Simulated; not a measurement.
# AlP (F-43m): modes against biaxial strain in the (111) plane

Wanted: the shifts of the zone-centre modes of AlP (F-43m) with strain.

Method: DFT PBE, scalar-relativistic, plane waves, PAW; PAW set soft_1.

The database entry behind the starting cell differs from later determinations by our own check (0.1 to 0.3 % short, probably kX units), so it need not match the best structure at ambient conditions.

### Step 1. The structure

The structure is cubic, space group F-43m (No. 216). The conventional cell has a = 5.451 Å, b = 5.451 Å, c = 5.451 Å, α = 90.00°, β = 90.00°, γ = 90.00°. Nearest to Al lie 4 P at 2.36 Å. Nearest to P lie 4 Al at 2.36 Å. Farther neighbours are not listed.

### Step 2. Bringing the structure to rest

Harmonic phonons are second derivatives at a point where the forces vanish, and they are wanted at zero stress, so atoms and cell are relaxed first.

The input, input.yaml:

```yaml
crystal:
  lattice:
    - [0.0, 2.7255, 2.7255]
    - [2.7255, 0.0, 2.7255]
    - [2.7255, 2.7255, 0.0]
  atoms:
    - { symbol: Al, position: [0.0, 0.0, 0.0] }
    - { symbol: P, position: [0.75, 0.75, 0.75] }
kpoints:
  mp_grid: { grid: [8, 8, 8] }
hamiltonian:
  xc: pbe
  pseudopotentials: { kind: paw, paw: { folder: soft_1 } }
scf:
  occupations: { method: gaussian, width: 0.02 }
output:
  forces: true
  stress: true
  eigenvalues: true
  write_density: true
  write_potential: true
  elf: true
  volumetric_format: npy
relax:
  adjacent_minimum: "off"
  f_tol: 0.005
  max_steps: 80
  cell: { stress_tol: 0.05 }
```

Run with:

```
$ dft run input.yaml --threads 4 --pin off --max-ram 10240MiB --backend cpu --events-out ev --progress --plain --runs-dir out
```

Numbers of over 12 decimals in the logs are rounded to 6 here.

The program printed:

```text
Engine: dft, aarch64-unknown-linux-gnu
Pseudopotentials: kind: paw
Pseudopotential: Al, paw, valence charge 3, recommended cutoff 420 eV (normal), soft_1/Al.paw
Pseudopotential: P, paw, valence charge 5, recommended cutoff 420 eV (normal), soft_1/P.paw
Functional definition: PBE
  parameter kappa = 0.804
  parameter beta = 0.066725
  exchange = pbe_x(kappa = kappa, mu = beta*pi^2/3)
  correlation = pbe_c(beta = beta)
Crystal: 2 atoms, lattice volume = 40.492 Å³
Basis set: ecut = 420 eV, 749 PW (Γ), exchange–correlation on 54×54×54 points (8 copies of the dense FFT grid, shifted against one another)
Bands: 8, of which v1, the nominal top of the filled ones, is band 4 counted from 1 (3 counted from 0)
Symmetry: 24 space group operations
Space group: F-43m (ITA 216), of the structure as read, at distance tolerance 3.4e-5 Å
k-points: 29 of 512 (time reversal used)
Non-local potential: Al, projectors of the file, l = 0: 2, l = 1: 2, l = 2: 1
Non-local potential: P, projectors of the file, l = 0: 2, l = 1: 2, l = 2: 1
PAW form: soft (Blöchl's): semilocal exchange-correlation on the pseudo side does not see the compensation charge
PAW one-centre angular grid: Al, 110 points (default); XC on 64 Gauss nodes
PAW one-centre angular grid: P, 110 points (default); XC on 64 Gauss nodes
Initial density: superposition of atomic densities (chi_scale 0.1, normalization cell, long waves kept (reshape's long-wave potential 0.00 eV rms))
Initial wavefunctions: pseudopotential atomic-orbital guess
Functional: x = pbe(κ = 0.804, μ = 0.219515), c = pbe(β = 0.066725)
SCF iter   1: F=—  HF=-1294.714191 eV  |F-HF|=—  |Δ(HF+E_count)|=         —  Δρ=4.50e-2  dr2=1.06e0  ethr=3.10e-3  ⟨swp⟩=6.4  Hψ=2296  notcnv=0
preconditioner: auto → none  [insulator: Δε(μ)=2.145 eV  Ē_g=10.246 eV  σ=0.020 eV  W_gap=1.00  n_scr=8 (ndim 8)  ℏωp=16.5 eV  f_vac=0.000  D(μ)=0.00/eV (n_scr^D=0)  ε∞_Penn≈3.6]
SCF iter   2: F=—  HF=-1294.450530 eV  |F-HF|=—  |Δ(HF+E_count)|=   2.64e-1  Δρ=1.90e-2  dr2=1.02e-1  ethr=3.10e-3  ⟨swp⟩=3.3  Hψ=738  notcnv=0
SCF iter   3: F=—  HF=-1294.435612 eV  |F-HF|=—  |Δ(HF+E_count)|=   1.49e-2  Δρ=6.34e-3  dr2=1.30e-2  ethr=1.28e-3  ⟨swp⟩=2.0  Hψ=327  notcnv=0
SCF iter   4: F=—  HF=-1294.434386 eV  |F-HF|=—  |Δ(HF+E_count)|=   1.23e-3  Δρ=5.01e-4  dr2=8.80e-5  ethr=1.62e-4  ⟨swp⟩=3.0  Hψ=421  notcnv=0
SCF iter   5: F=—  HF=-1294.434445 eV  |F-HF|=—  |Δ(HF+E_count)|=   5.90e-5  Δρ=6.22e-5  dr2=1.21e-6  ethr=1.10e-6  ⟨swp⟩=2.2  Hψ=337  notcnv=0
SCF iter   6: F=-1294.434446 eV  HF=-1294.434446 eV  |F-HF|=1.27e-8  |Δ(HF+E_count)|=   1.02e-6  Δρ=1.49e-5  dr2=5.23e-8  ethr=1.25e-9  ⟨swp⟩=12.0  Hψ=2008  notcnv=0
SCF 1 converged in 6 iterations: F = -1294.434446 eV  dr2 = 5.23e-8
  greatest PAW one-centre occupation: 0.774 electrons in one spin orbital (limit 2), on the P atom at site 1 (counted from 0), in its partial waves of l = 0
relax step   1: F+E_penalty+E_count = -1294.43444575 eV  Δ(F+E_penalty+E_count) = +0.000e0 eV  max|allowed force component| = 1.619e-16 eV/Å  Δτ_max = 0.0000 Å  P = +2.722 GPa  Ω = 40.492 Å³  (6 SCF iters, dr2 threshold 1.00e-7 eV, accepted)
Crystal: 2 atoms, lattice volume = 41.419 Å³
Basis set: ecut = 420 eV, 869 PW (Γ), exchange–correlation on 54×54×54 points (8 copies of the dense FFT grid, shifted against one another)
Initial density: handed on by an earlier stage of this run
Initial wavefunctions: those handed on with the density
iter 1 solved again at ethr=1.30e-5 eV; its pass at ethr=3.10e-3 eV (dr2=1.04e-3 eV) is discarded
SCF iter   1: F=—  HF=-1294.444410 eV  |F-HF|=—  |Δ(HF+E_count)|=         —  Δρ=1.23e-3  dr2=1.03e-3  ethr=1.30e-5  ⟨swp⟩=2.4  Hψ=2358  notcnv=0
preconditioner: auto → none  [insulator: Δε(μ)=1.602 eV  Ē_g=9.886 eV  σ=0.020 eV  W_gap=1.00  n_scr=8 (ndim 8)  ℏωp=16.3 eV  f_vac=0.000  D(μ)=0.00/eV (n_scr^D=0)  ε∞_Penn≈3.7]
SCF iter   2: F=—  HF=-1294.444113 eV  |F-HF|=—  |Δ(HF+E_count)|=   2.98e-4  Δρ=4.51e-4  dr2=9.49e-5  ethr=1.29e-5  ⟨swp⟩=2.1  Hψ=348  notcnv=0
SCF iter   3: F=—  HF=-1294.444113 eV  |F-HF|=—  |Δ(HF+E_count)|=   3.85e-7  Δρ=1.21e-4  dr2=8.36e-6  ethr=1.19e-6  ⟨swp⟩=2.0  Hψ=321  notcnv=0
SCF iter   4: F=—  HF=-1294.444113 eV  |F-HF|=—  |Δ(HF+E_count)|=   2.06e-7  Δρ=2.68e-5  dr2=2.18e-7  ethr=1.04e-7  ⟨swp⟩=2.4  Hψ=352  notcnv=0
SCF iter   5: F=-1294.444114 eV  HF=-1294.444114 eV  |F-HF|=2.52e-9  |Δ(HF+E_count)|=   2.27e-7  Δρ=1.99e-6  dr2=1.31e-9  ethr=2.50e-9  ⟨swp⟩=10.9  Hψ=1823  notcnv=0
SCF 2 converged in 5 iterations: F = -1294.444114 eV  dr2 = 1.31e-9
  greatest PAW one-centre occupation: 0.773 electrons in one spin orbital (limit 2), on the P atom at site 1 (counted from 0), in its partial waves of l = 0
relax step   2: F+E_penalty+E_count = -1294.44411351 eV  Δ(F+E_penalty+E_count) = -9.668e-3 eV  max|allowed force component| = 1.735e-17 eV/Å  Δτ_max = 0.0000 Å  P = +0.688 GPa  Ω = 41.419 Å³  energy of the carried Pulay correction = -8.072e-5 eV  (5 SCF iters, dr2 threshold 2.00e-7 eV, accepted)
Crystal: 2 atoms, lattice volume = 41.742 Å³
iter 1 solved again at ethr=1.49e-6 eV; its pass at ethr=3.10e-3 eV (dr2=1.19e-4 eV) is discarded
SCF iter   1: F=—  HF=-1294.444823 eV  |F-HF|=—  |Δ(HF+E_count)|=         —  Δρ=4.13e-4  dr2=1.19e-4  ethr=1.49e-6  ⟨swp⟩=2.3  Hψ=2236  notcnv=0
preconditioner: auto → none  [insulator: Δε(μ)=1.626 eV  Ē_g=9.853 eV  σ=0.020 eV  W_gap=1.00  n_scr=8 (ndim 8)  ℏωp=16.3 eV  f_vac=0.000  D(μ)=0.00/eV (n_scr^D=0)  ε∞_Penn≈3.7]
SCF iter   2: F=—  HF=-1294.444810 eV  |F-HF|=—  |Δ(HF+E_count)|=   1.30e-5  Δρ=1.52e-4  dr2=1.10e-5  ethr=1.49e-6  ⟨swp⟩=2.1  Hψ=347  notcnv=0
SCF iter   3: F=—  HF=-1294.444808 eV  |F-HF|=—  |Δ(HF+E_count)|=   2.07e-6  Δρ=4.19e-5  dr2=1.01e-6  ethr=1.37e-7  ⟨swp⟩=2.0  Hψ=320  notcnv=0
SCF iter   4: F=-1294.444808 eV  HF=-1294.444808 eV  |F-HF|=2.35e-8  |Δ(HF+E_count)|=   4.77e-8  Δρ=9.28e-6  dr2=2.64e-8  ethr=2.50e-9  ⟨swp⟩=11.2  Hψ=1855  notcnv=0
SCF 3 converged in 4 iterations: F = -1294.444808 eV  dr2 = 2.64e-8
relax step   3: F+E_penalty+E_count = -1294.44480769 eV  Δ(F+E_penalty+E_count) = -6.942e-4 eV  max|allowed force component| = 4.973e-17 eV/Å  Δτ_max = 0.0000 Å  P = +0.032 GPa  Ω = 41.742 Å³  energy of the carried Pulay correction = -1.085e-4 eV  (4 SCF iters, dr2 threshold 2.00e-7 eV, accepted)
Initial wavefunctions: pseudopotential atomic-orbital guess (no wavefunctions were taken with the density)
iter 1 solved again at ethr=4.63e-7 eV; its pass at ethr=3.10e-3 eV (dr2=3.71e-5 eV) is discarded
SCF iter   1: F=—  HF=-1294.444914 eV  |F-HF|=—  |Δ(HF+E_count)|=         —  Δρ=1.55e-5  dr2=3.60e-8  ethr=4.63e-7  ⟨swp⟩=3.4  Hψ=3065  notcnv=0
eigensolver tolerance schedule: the retry pair's looser diagonalisation over-reported the residual by 1027.46 of it (diagonalisation noise at 0.18 of the residual, at the tolerance the schedule requests for it); recorded, not acted on — ethr = c·dr2/N_el stays at c = 1.0e-1
preconditioner: auto → none  [insulator: Δε(μ)=1.631 eV  Ē_g=9.855 eV  σ=0.020 eV  W_gap=1.00  n_scr=8 (ndim 8)  ℏωp=16.3 eV  f_vac=0.000  D(μ)=0.00/eV (n_scr^D=0)  ε∞_Penn≈3.7]
SCF iter   2: F=—  HF=-1294.444935 eV  |F-HF|=—  |Δ(HF+E_count)|=   2.14e-5  Δρ=8.21e-6  dr2=9.11e-9  ethr=4.50e-10  ⟨swp⟩=2.8  Hψ=396  notcnv=0
SCF iter   3: F=—  HF=-1294.444935 eV  |F-HF|=—  |Δ(HF+E_count)|=   7.14e-8  Δρ=1.30e-6  dr2=1.23e-9  ethr=1.14e-10  ⟨swp⟩=2.0  Hψ=341  notcnv=0
SCF iter   4: F=—  HF=-1294.444935 eV  |F-HF|=—  |Δ(HF+E_count)|=  1.79e-10  Δρ=3.27e-7  dr2=4.52e-11  ethr=1.53e-11  ⟨swp⟩=2.4  Hψ=332  notcnv=0
SCF iter   5: F=-1294.444935 eV  HF=-1294.444935 eV  |F-HF|=2.50e-12  |Δ(HF+E_count)|=  2.59e-11  Δρ=6.56e-8  dr2=1.15e-12  ethr=1.00e-12  ⟨swp⟩=7.1  Hψ=1297  notcnv=0
SCF 4 converged in 5 iterations: F = -1294.444935 eV  dr2 = 1.15e-12
relax step   4: F+E_penalty+E_count = -1294.44493499 eV  Δ(F+E_penalty+E_count) = -1.273e-4 eV  max|allowed force component| = 6.823e-17 eV/Å  Δτ_max = 0.0000 Å  P = +0.038 GPa  Ω = 41.742 Å³  stress off target by 3.76e-2 GPa  SCF on the basis re-selected at this cell (its energy is not comparable with the rows above)  (5 SCF iters)
basis re-selected at this cell: Δ(F+E_penalty+E_count) = -1.273e-4 eV, ΔP = +0.006 GPa vs the last step (what re-selecting the basis moved, of the pressure what is left beyond the Pulay correction that the steps carried, after the strain that the cell walked since its last selection, with what the two solves' SCF thresholds leave and, on support functions, any second-order correction that the steps lacked; it is no m [...]
SCF converged after 5 iterations
Free energy (F): -1294.444935 eV
Harris-Foulkes:  -1294.444935 eV  (|F-HF|=2.50e-12)
Internal energy: -1294.444935 eV  (E = F + TS)
E sigma→0 (E₀):  -1294.444935 eV
Fermi energy:    5.606193 eV
--- Per-component energies (eV) ---
  E_band       = 3.294641
  E_kinetic    = 91.419732
  E_local      = -80.273956  (includes V_loc(G=0)·N_el)
  E_nonlocal   = 42.420859
  E_hartree    = 25.553964
  E_xc         = -110.616964
  E_vxc        = -90.161556  (∫ρ·V_xc dr)
  E_paw        = -1027.671054  (= ΣΔE_a)
  E_vpaw       = -11.218371  (= ΣTr[D̂ρ^β])
  E_aug_tail   = -0.000002  (compensation charges beyond the density's cutoff)
  E_ewald      = -235.277514
  E_smearing   = -0.000000  (= −TS)
  E_closure    = 0.000000  (closes the sum)
  Σ components = -1294.444935   (vs F -1294.444935, Δ=0.00e0)
--- Forces (eV/Å), atoms counted from 1 ---
  atom   1  Al    -0.00000000     0.00000000     0.00000000
  atom   2  P      0.00000000     0.00000000    -0.00000000
  max |Σ_I F_I| component: 3.93e-17 eV/Å
--- Stress (GPa, compression-positive) ---
        0.037603      -0.000000       0.000000
        0.000000       0.037603       0.000000
       -0.000000       0.000000       0.037603
  P = ⅓ Tr σ = 0.0376 GPa (0.376 kbar)
--- Band table (eV; the first three rows and the last of 29) ---
  k-point 0: bands = ["-6.5630", "4.7909", "4.7909", "4.7909", "7.8827", "9.3185", "9.3185", "9.3185"]
  k-point 1: bands = ["-6.3958", "3.5774", "4.6469", "4.6469", "8.3555", "9.5941", "9.5941", "9.7823"]
  k-point 2: bands = ["-5.9264", "1.6663", "4.3596", "4.3596", "8.0190", "9.9014", "9.9014", "11.5640"]
  k-point 28: bands = ["-4.2661", "-0.0580", "1.7185", "2.0667", "9.1071", "10.6056", "10.9127", "11.0834"]
--- Relaxed structure (3 steps of the walk, 3 accepted, 1 SCFs on fresh bases) ---
  F+E_penalty+E_count = -1294.44493499 eV   max|allowed force component| = 6.823e-17 eV/Å   (the final SCF, on the basis selected at the relaxed cell)
  cell:  # Å, volume = 41.7419 Å³
    - [0, 2.753260, 2.753260]
    - [2.753260, 0, 2.753260]
    - [2.753260, 2.753260, 0]
  atoms:
    - { symbol: Al, position: [0, 0, 0] }
    - { symbol: P, position: [0.750000, 0.750000, 0.750000] }
```

Run time: 1.8 s. Hardware: 4 threads of Arm Neoverse V1, shared host; peak memory 0.3 GiB.

Relaxation path:

```
step  energy less that of the first step (eV)  largest force component (eV/Å)  pressure (GPa)  volume (Å³)
   1                                   0.0000                          0.0000            2.72        40.49
   2                                  -0.0097                          0.0000            0.69        41.42
   3                                  -0.0104                          0.0000            0.03        41.74
  4*                                  -0.0105                          0.0000            0.04        41.74
```

Relaxation steps marked * repeat the geometry before them on a plane-wave basis chosen anew for their cell, so energy and pressure can jump there.

Forces are held to the 24 operations that the run works with; a distortion that breaks them can't arise in this run.

```
conventional cell, symmetrised  before  after  change
                         a (Å)   5.451  5.507  +1.0 %
                         b (Å)   5.451  5.507  +1.0 %
                         c (Å)   5.451  5.507  +1.0 %
              volume (Å³/atom)   20.25  20.87  +3.1 %
```

Final coordinates:

```xyz
2
Lattice="0.0000 2.7533 2.7533 2.7533 0.0000 2.7533 2.7533 2.7533 0.0000" Properties=species:S:1:pos:R:3 pbc="T T T"
Al    0.0000    0.0000    0.0000
P     4.1299    4.1299    4.1299
```

This step gave:

```
pressure          : 0.03760 GPa
gap on the k-mesh : 1.631 eV
volume per atom   : 20.87 Å³
```

Valence density in the ac plane of a cell with a along [110], b along [-110] and c along [001] of the cube at fractional y = 0.000, with atoms of Al and P within 0.2 Å of it. It is the smooth field of the valence electrons, not physical close to the nuclei.

Values in e/Å³, 8 rows by 16 columns, each cell a mean:
```
0.10 0.13 0.12 0.08 0.08 0.10 0.13 0.10 0.10 0.13 0.12 0.08 0.08 0.10 0.13 0.10
0.14 0.10 0.05 0.03 0.02 0.04 0.08 0.13 0.14 0.10 0.05 0.03 0.02 0.04 0.08 0.13
0.06 0.05 0.03 0.03 0.03 0.03 0.04 0.06 0.06 0.05 0.03 0.03 0.03 0.03 0.04 0.06
0.02 0.03 0.06 0.09 0.10 0.07 0.04 0.03 0.02 0.03 0.06 0.09 0.10 0.07 0.04 0.03
0.03 0.08 0.22 0.42 0.46 0.29 0.11 0.04 0.03 0.08 0.22 0.42 0.46 0.29 0.11 0.04
0.09 0.21 0.51 0.47 0.37 0.58 0.30 0.11 0.09 0.21 0.51 0.47 0.37 0.58 0.30 0.11
0.18 0.35 0.65 0.61 0.52 0.71 0.44 0.22 0.18 0.35 0.65 0.61 0.52 0.71 0.44 0.22
0.09 0.23 0.35 0.37 0.37 0.36 0.29 0.12 0.09 0.23 0.35 0.37 0.37 0.36 0.29 0.12
```
Columns run along a (7.8 Å), rows up along c (5.5 Å), edges of the conventional cell, whose origin can differ from the input's. Atoms in or near the plane, at fractional coordinates: Al at (0.50, 0.00), Al at (0.00, 0.00), P at (0.75, 0.25), P at (0.25, 0.25).

ELF in the ac plane of a cell with a along [110], b along [-110] and c along [001] of the cube at fractional y = 0.000, with atoms of Al and P within 0.2 Å of it. It is the smooth field of the valence electrons, not physical close to the nuclei.

Values, 8 rows by 16 columns, each cell a mean:
```
0.11 0.17 0.31 0.27 0.26 0.31 0.24 0.11 0.11 0.17 0.31 0.27 0.26 0.31 0.24 0.11
0.32 0.24 0.11 0.04 0.03 0.07 0.19 0.30 0.32 0.24 0.11 0.04 0.03 0.07 0.19 0.30
0.11 0.08 0.04 0.04 0.04 0.04 0.06 0.10 0.11 0.08 0.04 0.04 0.04 0.04 0.06 0.10
0.02 0.04 0.15 0.32 0.36 0.21 0.06 0.02 0.02 0.04 0.15 0.32 0.36 0.21 0.06 0.02
0.04 0.23 0.55 0.73 0.75 0.64 0.34 0.08 0.04 0.23 0.55 0.73 0.75 0.64 0.34 0.08
0.22 0.59 0.72 0.31 0.20 0.62 0.69 0.33 0.22 0.59 0.72 0.31 0.20 0.62 0.69 0.33
0.41 0.85 0.90 0.55 0.41 0.84 0.90 0.58 0.41 0.85 0.90 0.55 0.41 0.84 0.90 0.58
0.20 0.57 0.84 0.78 0.75 0.83 0.74 0.22 0.20 0.57 0.84 0.78 0.75 0.83 0.74 0.22
```
Columns run along a (7.8 Å), rows up along c (5.5 Å), edges of the conventional cell, whose origin can differ from the input's. Atoms in or near the plane, at fractional coordinates: Al at (0.50, 0.00), Al at (0.00, 0.00), P at (0.75, 0.25), P at (0.25, 0.25).

Electrostatic potential energy in the ac plane of a cell with a along [110], b along [-110] and c along [001] of the cube at fractional y = 0.000, with atoms of Al and P within 0.2 Å of it. With pseudopotentials it is smooth inside the atoms' cores, unlike the true potential.

Values in eV, 8 rows by 16 columns, each cell a mean:
```
 -1  -8   3   8   8   5  -5  -5  -1  -8   3   8   8   5  -5  -5
  0   4   7   8   9   8   5   1   0   4   7   8   9   8   5   1
  8   9   9   9   9   9   9   9   8   9   9   9   9   9   9   9
  9   9   9   8   8   9   9   9   9   9   9   8   8   9   9   9
  9   9   5  -3  -5   2   8   9   9   9   5  -3  -5   2   8   9
  8   6 -10 -38 -40 -22   4   8   8   6 -10 -38 -40 -22   4   8
 -4   0  -7 -32 -36 -17   1  -3  -4   0  -7 -32 -36 -17   1  -3
  4  -8   1   2   1   3  -7  -1   4  -8   1   2   1   3  -7  -1
```
Columns run along a (7.8 Å; values clipped at the 3rd and 97th percentile), rows up along c (5.5 Å), edges of the conventional cell, whose origin can differ from the input's. Atoms in or near the plane, at fractional coordinates: Al at (0.50, 0.00), Al at (0.00, 0.00), P at (0.75, 0.25), P at (0.25, 0.25).

In this step the volume went from 20.25 to 20.87 Å³/atom.

### Step 3. Tight relaxation

A first tight relaxation and response on 8×8×8 k points, not shown, drew a warning on the mesh, so the tight relaxation is repeated on 12×12×12 points.

The input, input.yaml:

```yaml
crystal:
  lattice:
    - [0.0, 2.7535785374, 2.7535785374]
    - [2.7535785374, 0.0, 2.7535785374]
    - [2.7535785374, 2.7535785374, 0.0]
  atoms:
    - { symbol: Al, position: [0.0, 0.0, 0.0] }
    - { symbol: P, position: [0.75, 0.75, 0.75] }
kpoints:
  mp_grid: { grid: [12, 12, 12] }
hamiltonian:
  xc: pbe
  pseudopotentials: { kind: paw, paw: { folder: soft_1 } }
scf:
  occupations: { method: fixed }
output:
  forces: true
  stress: true
  eigenvalues: true
relax:
  adjacent_minimum: "off"
  f_tol: 0.001
  max_steps: 60
  cell: { stress_tol: 0.01 }
```

The program printed:

```text
[...]
Crystal: 2 atoms, lattice volume = 41.756 Å³
Basis set: ecut = 420 eV, 869 PW (Γ), exchange–correlation on 54×54×54 points (8 copies of the dense FFT grid, shifted against one another)
Bands: 8, of which v1, the nominal top of the filled ones, is band 4 counted from 1 (3 counted from 0)
Symmetry: 24 space group operations
[...]
k-points: 72 of 1728 (time reversal used)
[...]
P = ⅓ Tr σ = 0.0055 GPa (0.055 kbar)
--- Band table (eV; the first three rows and the last of 72) ---
[...]
--- Relaxed structure (1 steps of the walk, 1 accepted, 1 SCFs on fresh bases) ---
[...]
cell:  # Å, volume = 41.7563 Å³
    - [0.0, 2.7535785374, 2.7535785374]
    - [2.7535785374, 0.0, 2.7535785374]
    - [2.7535785374, 2.7535785374, 0.0]
  atoms:
    - { symbol: Al, position: [0.0, 0.0, 0.0] }
    - { symbol: P, position: [0.750000, 0.750000, 0.750000] }
[key lines of the parts left out:]
SCF converged after 5 iterations
Free energy (F): -1294.445861 eV
Fermi energy:    4.786908 eV
```

It took 1.9 s on 4 threads; peak memory 0.33 GiB; 7 s of CPU time.

Little changed from the start: no atom moved by 0.005 Å and no cell edge by 0.1 %.

This step gave:

```yaml
pressure: 0.005522 GPa
gap_on_the_k_mesh: 1.632 eV
volume_per_atom: 20.88 Å³
```

The forces vanish by symmetry and the pressure is 0.006 GPa, within the tolerances set. The cell now holds 20.88 Å³/atom.

(Part 1 of 3 ends here.)

[Logs are printed without paths, hosts, clocks, repeated set-up lines and the standing remarks that a program may print on its own settings, such as how far it seeks lower states.]

[Hosts, paths, dates, database ids (printed as entryN), source tags and the programs' standing remarks are cut or masked in the printed files.]
